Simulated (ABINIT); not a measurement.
# Beyond one shot: AgBr (Bromargyrite), part 2 of 3

Aim: iterate the self-energy on AgBr (Bromargyrite) and follow the gap from cycle to cycle.

ABINIT 10.8.3; PBE and many-body steps on it, plane waves. Known limits of the many-body steps: not at the basis limit; d shell near the gap, gap tends to lie low; no spin-orbit coupling; coarse k mesh.

So far. Step 4 (G0W0): The gap on the mesh goes from 0.68 eV to 1.59 eV, a correction of +0.91 eV. Step 5 (QSGW, cycle 1): Against G0W0 in ABINIT (4×4×4 mesh, 91 bands, screening to 136.1 eV, Godby-Needs plasmon pole), the gap moves by +0.216 eV.

## Step 6: Screening, 4×4×4 mesh, 91 bands, screening to 136.1 eV

This step: RPA screening on PBE, plane waves, norm-conserving pseudopotentials.

Input file run.abi:

```
acell 3*1.0 Angstrom
rprim 
  0.000000000000 2.887250000000 2.887250000000
  2.887250000000 0.000000000000 2.887250000000
  2.887250000000 2.887250000000 0.000000000000
ntypat 2
znucl 47 35
natom 2
typat 1 2
xred 
  0.000000000000 0.000000000000 0.000000000000
  0.500000000000 0.500000000000 0.500000000000
pp_dirpath "pseudos"
pseudos "Ag.upf, Br.upf"
ecut 37
ngkpt 4 4 4
nshiftk 1
shiftk 0 0 0
kptopt 1
chksymbreak 0
istwfk *1
occopt 1
irdwfk 1
optdriver 3
nband 91
ecuteps 5
inclvkb 2
awtr 1
symchi 1
gwcalctyp 28
mbpt_sciss 1.389 eV
nqptdm 1
qptdm 
  0 0 0
indata_prefix "in"
outdata_prefix "out"
tmpdata_prefix "tmp"
```

Command:

```console
$ OMP_NUM_THREADS=1 mpirun -n 8 abinit run.abi > log
```

The log of the run:

```text
.Version 10.8.3 of ABINIT. v10.8.2 released Aug 2026.

 Symmetries : space group Fm -3 m (#225); Bravais cF (face-center cubic)
[... echo of the input left out ...]
== DATASET  1 ==================================================================
-   mpi_nproc: 8, omp_nthreads: 1 (-1 if OMP is not activated)

--- !DatasetInfo
iteration_state: {dtset: 1, }
dimensions: {natom: 2, nkpt: 8, mband: 91, nsppol: 1, nspinor: 1, nspden: 1, mpw: 3512, }
cutoff_energies: {ecut:  37.0, pawecutdg:  -1.0, }
electrons: {nelect:   2.60000000E+01, charge:   0.00000000E+00, occopt:   1.00000000E+00, tsmear:   1.00000000E-02, }

 SCREENING: Calculation of the susceptibility and dielectric matrices

 Based on a program developped by R.W. Godby, V. Olevano, G. Onida, and L. Reining.
 Incorporated in ABINIT by V. Olevano, G.-M. Rignanese, and M. Torrent.
.Using double precision arithmetic ; gwpc =  8

[... cell and pseudopotentials left out ...]
--------------------------------------------------------------------------------

 ==== K-mesh for the wavefunctions ====
 Number of points in the irreducible wedge :     8
[... list of points left out ...]
 Together with 48 symmetry operations and time-reversal symmetry
 yields    64 points in the full Brillouin Zone.

 ==== Q-mesh for the screening function ====
 Number of points in the irreducible wedge :     8
[... list of points left out ...]
 Together with 48 symmetry operations and time-reversal symmetry
 yields    64 points in the full Brillouin Zone.

 setmesh: FFT mesh size selected  =    30x   30x   30
          total number of points  =        27000

 vcoul_init : cutoff-mode = AUXILIARY_FUNCTION
 q-points for optical limit:   1
     1)      0.000010    0.000020    0.000030

 Dielectric matrix will be calculated only for some
 selected q points provided by the user through the input variables
 nqptdm and qptdm

- screening: taking advantage of time-reversal symmetry
- Maximum band index for partially occupied states nbvw = 13
- Remaining bands to be divided among processors   nbcw = 78
- Number of bands treated by each node ~9

 rdqps: reading QP wavefunctions of the previous step
        looking for file in_QPS
 file not found, 1st iteration initialized with KS eigenelements

 screening : performing a first self-consistency
 update of the energies in W by a scissor operator
 applying a scissor operator of [eV] :   1.389

 Number of electrons calculated from density =   26.0000; Expected =   26.0000
 average of density, n =  0.080038
 r_s =    1.4395
 omega_plasma =   27.2899 [eV]

 calculating chi0 at frequencies [eV] :
  1    0.000000E+00    0.000000E+00
  2    0.000000E+00    2.728993E+01

--------------------------------------------------------------------------------
  q-point number  1        q = ( 0.000000, 0.000000, 0.000000) [r.l.u.]
--------------------------------------------------------------------------------
[... chi0 elements left out ...]
 For q-point:  0.000010 0.000020 0.000030
  dielectric constant =   5.5098
  dielectric constant without local fields =   5.9344

  Average fulfillment of the sum rule on Im[epsilon] for q-point    1 :     65.11  [%]
[... wings left out ...]
== END DATASET(S) ==============================================================
================================================================================

 -outvars: echo values of variables after computation  --------
           etotal      0.0000000000E+00
            nband          91
             nkpt           8
          spgroup         225
 [... the other variables as echoed above ...]

 Calculation completed.
```

Run time: 3.6 s. Hardware: 8 MPI ranks of Arm Neoverse V2, shared host; peak memory 1.2 GiB; 28 s of CPU time.

This step gave:

| Item | Value |
| --- | --- |
| ε∞ with local fields, on this mesh, along the program's q direction | 5.510 |
| the same without local fields | 5.934 |
| plasma frequency | 27.29 eV |
| plane waves in the screening matrix | 169 |

This screening uses the functional's bands under a rigid shift, the mean opening of the cycle before.

## Step 7: Screening, 4×4×4 mesh, 91 bands, screening to 136.1 eV

This step: RPA screening on PBE from quasiparticle energies and orbitals, plane waves, norm-conserving pseudopotentials.

Edit run.abi of step 6 so:

```diff
@@ -29,7 +29,13 @@
 symchi 1
+irdqps 1
 gwcalctyp 28
-mbpt_sciss 1.389 eV
-nqptdm 1
+nqptdm 7
 qptdm 
-  0 0 0
+  0.2500000000 0.0000000000 0.0000000000
+  0.5000000000 0.0000000000 0.0000000000
+  0.2500000000 0.2500000000 0.0000000000
+  0.5000000000 0.2500000000 0.0000000000
+  -0.2500000000 0.2500000000 0.0000000000
+  0.5000000000 0.5000000000 0.0000000000
+  -0.2500000000 0.5000000000 0.2500000000
 indata_prefix "in"
```

Input file mrgscr.stdin:

```
2
merged
q0_SCR
out_SCR
1
```

Command:

```console
$ OMP_NUM_THREADS=1 mpirun -n 8 abinit run.abi > log; mrgscr < mrgscr.stdin
```

The log of the run:

```text
.Version 10.8.3 of ABINIT. v10.8.2 released Aug 2026.

 Symmetries : space group Fm -3 m (#225); Bravais cF (face-center cubic)
[... echo of the input left out ...]
== DATASET  1 ==================================================================
-   mpi_nproc: 8, omp_nthreads: 1 (-1 if OMP is not activated)

--- !DatasetInfo
iteration_state: {dtset: 1, }
dimensions: {natom: 2, nkpt: 8, mband: 91, nsppol: 1, nspinor: 1, nspden: 1, mpw: 3512, }
cutoff_energies: {ecut:  37.0, pawecutdg:  -1.0, }
[...]
q-point number  1        q = ( 0.250000, 0.000000, 0.000000) [r.l.u.]
--------------------------------------------------------------------------------
[... chi0 elements left out ...]
  Average fulfillment of the sum rule on Im[epsilon] for q-point    2 :     82.44  [%]

--------------------------------------------------------------------------------
  q-point number  2        q = ( 0.500000, 0.000000, 0.000000) [r.l.u.]
--------------------------------------------------------------------------------
[... chi0 elements left out ...]
  Average fulfillment of the sum rule on Im[epsilon] for q-point    3 :     75.00  [%]

 [... 5 further q-points ...]
```

Run time: 9.8 s. Hardware: 8 MPI ranks; peak memory 1.3 GiB; 78 s of CPU time.

Numbers from this step:

* plasma frequency: 27.29 eV
* plane waves in the screening matrix: 169

This screening reads the quasiparticle levels of the cycle before.

## Step 8: QSGW, cycle 2

The corrected levels of the last cycle go back in.

This step: QSGW on PBE, plane waves, norm-conserving pseudopotentials.

Edit run.abi of step 7 so:

```diff
@@ -23,12 +23,10 @@
 irdwfk 1
-optdriver 3
+optdriver 4
 nband 91
-ecuteps 5
-inclvkb 2
-awtr 1
-symchi 1
-irdqps 1
 gwcalctyp 28
-nqptdm 7
-qptdm 
+ecutsigx 37
+symsigma 0
+nkptgw 8
+kptgw 
+  0.0000000000 0.0000000000 0.0000000000
   0.2500000000 0.0000000000 0.0000000000
@@ -40,2 +38,15 @@
   -0.2500000000 0.5000000000 0.2500000000
+bdgw 
+  6 21
+  6 21
+  6 21
+  6 21
+  6 21
+  6 21
+  6 21
+  6 21
+ecuteps 5
+irdscr 1
+ppmodel 1
+irdqps 1
 indata_prefix "in"
```

Command:

```console
$ OMP_NUM_THREADS=1 mpirun -n 8 abinit run.abi > log
```

The log of the run:

```text
.Version 10.8.3 of ABINIT. v10.8.2 released Aug 2026.

 Symmetries : space group Fm -3 m (#225); Bravais cF (face-center cubic)
[... echo of the input left out ...]
== DATASET  1 ==================================================================
-   mpi_nproc: 8, omp_nthreads: 1 (-1 if OMP is not activated)

--- !DatasetInfo
iteration_state: {dtset: 1, }
dimensions: {natom: 2, nkpt: 8, mband: 91, nsppol: 1, nspinor: 1, nspden: 1, mpw: 3512, }
cutoff_energies: {ecut:  37.0, pawecutdg:  -1.0, }
[...]
.  kptgw no:  3; Maximum DeltaE = (   0.221   0.001) for band index:  5
[...]
.  kptgw no:  7; Maximum DeltaE = (  -0.119  -0.001) for band index:  8
.  kptgw no:  8; Maximum DeltaE = (   0.072  -0.001) for band index:  5

== END DATASET(S) ==============================================================
================================================================================

 -outvars: echo values of variables after computation  --------
           etotal      0.0000000000E+00
            nband          91
             nkpt           8
          spgroup         225
 [... the other variables as echoed above ...]

 Calculation completed.
```

The job ended after 72 s (8 MPI ranks; peak memory 2.9 GiB; 9.6 min of CPU time).

This step gave:

| Item | Value |
| --- | --- |
| quasiparticle gap on the mesh | 2.178 eV |
| gap of the density functional on the mesh | 0.6764 eV |
| k of the valence top | 0.5, 0, 0 |
| k of the conduction bottom | 0, 0, 0 |
| least direct quasiparticle gap on the computed points | 4.056 eV |

Against the cycle before, the gap moves by +0.371 eV.

## Step 9: Screening, 4×4×4 mesh, 91 bands, screening to 136.1 eV

This step: RPA screening on PBE, plane waves, norm-conserving pseudopotentials.

Input file run.abi:

```
acell 3*1.0 Angstrom
rprim 
  0.000000000000 2.887250000000 2.887250000000
  2.887250000000 0.000000000000 2.887250000000
  2.887250000000 2.887250000000 0.000000000000
ntypat 2
znucl 47 35
natom 2
typat 1 2
xred 
  0.000000000000 0.000000000000 0.000000000000
  0.500000000000 0.500000000000 0.500000000000
pp_dirpath "pseudos"
pseudos "Ag.upf, Br.upf"
ecut 37
ngkpt 4 4 4
nshiftk 1
shiftk 0 0 0
kptopt 1
chksymbreak 0
istwfk *1
occopt 1
irdwfk 1
optdriver 3
nband 91
ecuteps 5
inclvkb 2
awtr 1
symchi 1
gwcalctyp 28
mbpt_sciss 1.773 eV
nqptdm 1
qptdm 
  0 0 0
indata_prefix "in"
outdata_prefix "out"
tmpdata_prefix "tmp"
```

The log of the run:

```text
.Version 10.8.3 of ABINIT. v10.8.2 released Aug 2026.

 Symmetries : space group Fm -3 m (#225); Bravais cF (face-center cubic)
[... echo of the input left out ...]
== DATASET  1 ==================================================================
-   mpi_nproc: 8, omp_nthreads: 1 (-1 if OMP is not activated)

--- !DatasetInfo
iteration_state: {dtset: 1, }
dimensions: {natom: 2, nkpt: 8, mband: 91, nsppol: 1, nspinor: 1, nspden: 1, mpw: 3512, }
cutoff_energies: {ecut:  37.0, pawecutdg:  -1.0, }
[...]
[... chi0 elements left out ...]
 For q-point:  0.000010 0.000020 0.000030
  dielectric constant =   5.2711
  dielectric constant without local fields =   5.6730

  Average fulfillment of the sum rule on Im[epsilon] for q-point    1 :     65.77  [%]
[... wings left out ...]
== END DATASET(S) ==============================================================
================================================================================

 -outvars: echo values of variables after computation  --------
           etotal      0.0000000000E+00
            nband          91
             nkpt           8
          spgroup         225
 [... the other variables as echoed above ...]

 Calculation completed.
```

Wall time 3.6 s (8 MPI ranks); peak memory 1.2 GiB; 28 s of CPU time.

This step gave:

- ε∞ with local fields, on this mesh, along the program's q direction: 5.271
- the same without local fields: 5.673
- plasma frequency: 27.29 eV
- plane waves in the screening matrix: 169

This screening uses the functional's bands under a rigid shift, the mean opening of the cycle before.

## Step 10: Screening, 4×4×4 mesh, 91 bands, screening to 136.1 eV

This step: RPA screening on PBE from quasiparticle energies and orbitals, plane waves, norm-conserving pseudopotentials.

Edit run.abi of step 9 so:

```diff
@@ -29,7 +29,13 @@
 symchi 1
+irdqps 1
 gwcalctyp 28
-mbpt_sciss 1.773 eV
-nqptdm 1
+nqptdm 7
 qptdm 
-  0 0 0
+  0.2500000000 0.0000000000 0.0000000000
+  0.5000000000 0.0000000000 0.0000000000
+  0.2500000000 0.2500000000 0.0000000000
+  0.5000000000 0.2500000000 0.0000000000
+  -0.2500000000 0.2500000000 0.0000000000
+  0.5000000000 0.5000000000 0.0000000000
+  -0.2500000000 0.5000000000 0.2500000000
 indata_prefix "in"
```

mrgscr.stdin is that of step 7.

Command:

```console
$ OMP_NUM_THREADS=1 mpirun -n 8 abinit run.abi > log; mrgscr < mrgscr.stdin
```

The log of the run:

```text
.Version 10.8.3 of ABINIT. v10.8.2 released Aug 2026.

 Symmetries : space group Fm -3 m (#225); Bravais cF (face-center cubic)
[... echo of the input left out ...]
== DATASET  1 ==================================================================
-   mpi_nproc: 8, omp_nthreads: 1 (-1 if OMP is not activated)

--- !DatasetInfo
iteration_state: {dtset: 1, }
dimensions: {natom: 2, nkpt: 8, mband: 91, nsppol: 1, nspinor: 1, nspden: 1, mpw: 3512, }
cutoff_energies: {ecut:  37.0, pawecutdg:  -1.0, }
[...]
q-point number  1        q = ( 0.250000, 0.000000, 0.000000) [r.l.u.]
--------------------------------------------------------------------------------
[... chi0 elements left out ...]
  Average fulfillment of the sum rule on Im[epsilon] for q-point    2 :     83.25  [%]

--------------------------------------------------------------------------------
  q-point number  2        q = ( 0.500000, 0.000000, 0.000000) [r.l.u.]
--------------------------------------------------------------------------------
[... chi0 elements left out ...]
  Average fulfillment of the sum rule on Im[epsilon] for q-point    3 :     75.62  [%]

 [... 5 further q-points ...]
```

The job ended after 9.8 s (8 MPI ranks; peak memory 1.3 GiB).

Numbers from this step:

```yaml
plasma_frequency: 27.29 eV
plane_waves_in_the_screening_matrix: 169
```

This screening reads the quasiparticle levels of the cycle before.

## Step 11: QSGW, cycle 3

This step: QSGW on PBE, plane waves, norm-conserving pseudopotentials.

Edit run.abi of step 10 so:

```diff
@@ -23,12 +23,10 @@
 irdwfk 1
-optdriver 3
+optdriver 4
 nband 91
-ecuteps 5
-inclvkb 2
-awtr 1
-symchi 1
-irdqps 1
 gwcalctyp 28
-nqptdm 7
-qptdm 
+ecutsigx 37
+symsigma 0
+nkptgw 8
+kptgw 
+  0.0000000000 0.0000000000 0.0000000000
   0.2500000000 0.0000000000 0.0000000000
@@ -40,2 +38,15 @@
   -0.2500000000 0.5000000000 0.2500000000
+bdgw 
+  6 21
+  6 21
+  6 21
+  6 21
+  6 21
+  6 21
+  6 21
+  6 21
+ecuteps 5
+irdscr 1
+ppmodel 1
+irdqps 1
 indata_prefix "in"
```

Command:

```console
$ OMP_NUM_THREADS=1 mpirun -n 8 abinit run.abi > log
```

The log of the run:

```text
.Version 10.8.3 of ABINIT. v10.8.2 released Aug 2026.

 Symmetries : space group Fm -3 m (#225); Bravais cF (face-center cubic)
[... echo of the input left out ...]
== DATASET  1 ==================================================================
-   mpi_nproc: 8, omp_nthreads: 1 (-1 if OMP is not activated)

--- !DatasetInfo
iteration_state: {dtset: 1, }
dimensions: {natom: 2, nkpt: 8, mband: 91, nsppol: 1, nspinor: 1, nspden: 1, mpw: 3512, }
cutoff_energies: {ecut:  37.0, pawecutdg:  -1.0, }
[...]
.  kptgw no:  3; Maximum DeltaE = (   0.061  -0.000) for band index:  5
[...]
.  kptgw no:  7; Maximum DeltaE = (   0.161  -0.003) for band index:  8
.  kptgw no:  8; Maximum DeltaE = (   0.115  -0.003) for band index:  5

== END DATASET(S) ==============================================================
================================================================================

 -outvars: echo values of variables after computation  --------
           etotal      0.0000000000E+00
            nband          91
             nkpt           8
          spgroup         225
 [... the other variables as echoed above ...]

 Calculation completed.
```

The job ended after 72 s (8 MPI ranks; peak memory 2.9 GiB).

Numbers from this step:

* quasiparticle gap on the mesh: 2.207 eV
* gap of the density functional on the mesh: 0.6764 eV
* k of the valence top: 0.5, 0, 0
* k of the conduction bottom: 0, 0, 0
* least direct quasiparticle gap on the computed points: 4.199 eV

Against the cycle before, the gap moves by +0.029 eV.

## Step 12: Screening, 4×4×4 mesh, 91 bands, screening to 136.1 eV

This step: RPA screening on PBE, plane waves, norm-conserving pseudopotentials.

Input file run.abi:

```
acell 3*1.0 Angstrom
rprim 
  0.000000000000 2.887250000000 2.887250000000
  2.887250000000 0.000000000000 2.887250000000
  2.887250000000 2.887250000000 0.000000000000
ntypat 2
znucl 47 35
natom 2
typat 1 2
xred 
  0.000000000000 0.000000000000 0.000000000000
  0.500000000000 0.500000000000 0.500000000000
pp_dirpath "pseudos"
pseudos "Ag.upf, Br.upf"
ecut 37
ngkpt 4 4 4
nshiftk 1
shiftk 0 0 0
kptopt 1
chksymbreak 0
istwfk *1
occopt 1
irdwfk 1
optdriver 3
nband 91
ecuteps 5
inclvkb 2
awtr 1
symchi 1
gwcalctyp 28
mbpt_sciss 1.800 eV
nqptdm 1
qptdm 
  0 0 0
indata_prefix "in"
outdata_prefix "out"
tmpdata_prefix "tmp"
```

The log of the run:

```text
.Version 10.8.3 of ABINIT. v10.8.2 released Aug 2026.

 Symmetries : space group Fm -3 m (#225); Bravais cF (face-center cubic)
[... echo of the input left out ...]
== DATASET  1 ==================================================================
-   mpi_nproc: 8, omp_nthreads: 1 (-1 if OMP is not activated)

--- !DatasetInfo
iteration_state: {dtset: 1, }
dimensions: {natom: 2, nkpt: 8, mband: 91, nsppol: 1, nspinor: 1, nspden: 1, mpw: 3512, }
cutoff_energies: {ecut:  37.0, pawecutdg:  -1.0, }
[...]
[... chi0 elements left out ...]
 For q-point:  0.000010 0.000020 0.000030
  dielectric constant =   5.2554
  dielectric constant without local fields =   5.6559

  Average fulfillment of the sum rule on Im[epsilon] for q-point    1 :     65.82  [%]
[... wings left out ...]
== END DATASET(S) ==============================================================
================================================================================

 -outvars: echo values of variables after computation  --------
           etotal      0.0000000000E+00
            nband          91
             nkpt           8
          spgroup         225
 [... the other variables as echoed above ...]

 Calculation completed.
```

Run time: 3.6 s. Hardware: 8 MPI ranks; peak memory 1.2 GiB.

Numbers from this step:

| Quantity | Value |
| --- | --- |
| ε∞ with local fields, on this mesh, along the program's q direction | 5.255 |
| the same without local fields | 5.656 |
| plasma frequency | 27.29 eV |
| plane waves in the screening matrix | 169 |

This screening uses the functional's bands under a rigid shift, the mean opening of the cycle before.

## Step 13: Screening, 4×4×4 mesh, 91 bands, screening to 136.1 eV

This step: RPA screening on PBE from quasiparticle energies and orbitals, plane waves, norm-conserving pseudopotentials.

Edit run.abi of step 12 so:

```diff
@@ -29,7 +29,13 @@
 symchi 1
+irdqps 1
 gwcalctyp 28
-mbpt_sciss 1.800 eV
-nqptdm 1
+nqptdm 7
 qptdm 
-  0 0 0
+  0.2500000000 0.0000000000 0.0000000000
+  0.5000000000 0.0000000000 0.0000000000
+  0.2500000000 0.2500000000 0.0000000000
+  0.5000000000 0.2500000000 0.0000000000
+  -0.2500000000 0.2500000000 0.0000000000
+  0.5000000000 0.5000000000 0.0000000000
+  -0.2500000000 0.5000000000 0.2500000000
 indata_prefix "in"
```

mrgscr.stdin is that of step 10.

Command:

```console
$ OMP_NUM_THREADS=1 mpirun -n 8 abinit run.abi > log; mrgscr < mrgscr.stdin
```

The log of the run:

```text
.Version 10.8.3 of ABINIT. v10.8.2 released Aug 2026.

 Symmetries : space group Fm -3 m (#225); Bravais cF (face-center cubic)
[... echo of the input left out ...]
== DATASET  1 ==================================================================
-   mpi_nproc: 8, omp_nthreads: 1 (-1 if OMP is not activated)

--- !DatasetInfo
iteration_state: {dtset: 1, }
dimensions: {natom: 2, nkpt: 8, mband: 91, nsppol: 1, nspinor: 1, nspden: 1, mpw: 3512, }
cutoff_energies: {ecut:  37.0, pawecutdg:  -1.0, }
[...]
q-point number  1        q = ( 0.250000, 0.000000, 0.000000) [r.l.u.]
--------------------------------------------------------------------------------
[... chi0 elements left out ...]
  Average fulfillment of the sum rule on Im[epsilon] for q-point    2 :     83.33  [%]

--------------------------------------------------------------------------------
  q-point number  2        q = ( 0.500000, 0.000000, 0.000000) [r.l.u.]
--------------------------------------------------------------------------------
[... chi0 elements left out ...]
  Average fulfillment of the sum rule on Im[epsilon] for q-point    3 :     75.66  [%]

 [... 5 further q-points ...]
```

Run time: 9.8 s. Hardware: 8 MPI ranks; peak memory 1.3 GiB; 78 s of CPU time.

This step gave:

```yaml
plasma_frequency: 27.29 eV
plane_waves_in_the_screening_matrix: 169
```

This screening reads the quasiparticle levels of the cycle before.

(Continued in part 3 of 3.)

[Paths, hosts, dates, memory and timing lines, banners, echoed tables and standing remarks are left out of the program output.]

[Logs are printed without paths, hosts, clocks, repeated set-up lines and the standing remarks that a program may print on its own settings, such as how far it seeks lower states.]

[Runs of the session that timed out or met a known fault of the program may be left out.]

[Hosts, paths, dates, database ids (printed as entryN), source tags and the programs' standing remarks are cut or masked in the printed files.]

[G0W0 gaps are taken among the corrected bands and points alone; a level outside them can change the order at an edge.]

[Where the unnamed code stands beside ABINIT at settings called matched, ABINIT's density can come from a denser mesh and the files from another edition; pairs whose starting gaps differed by over 0.03 eV were left out, so agreement reads better than it is.]
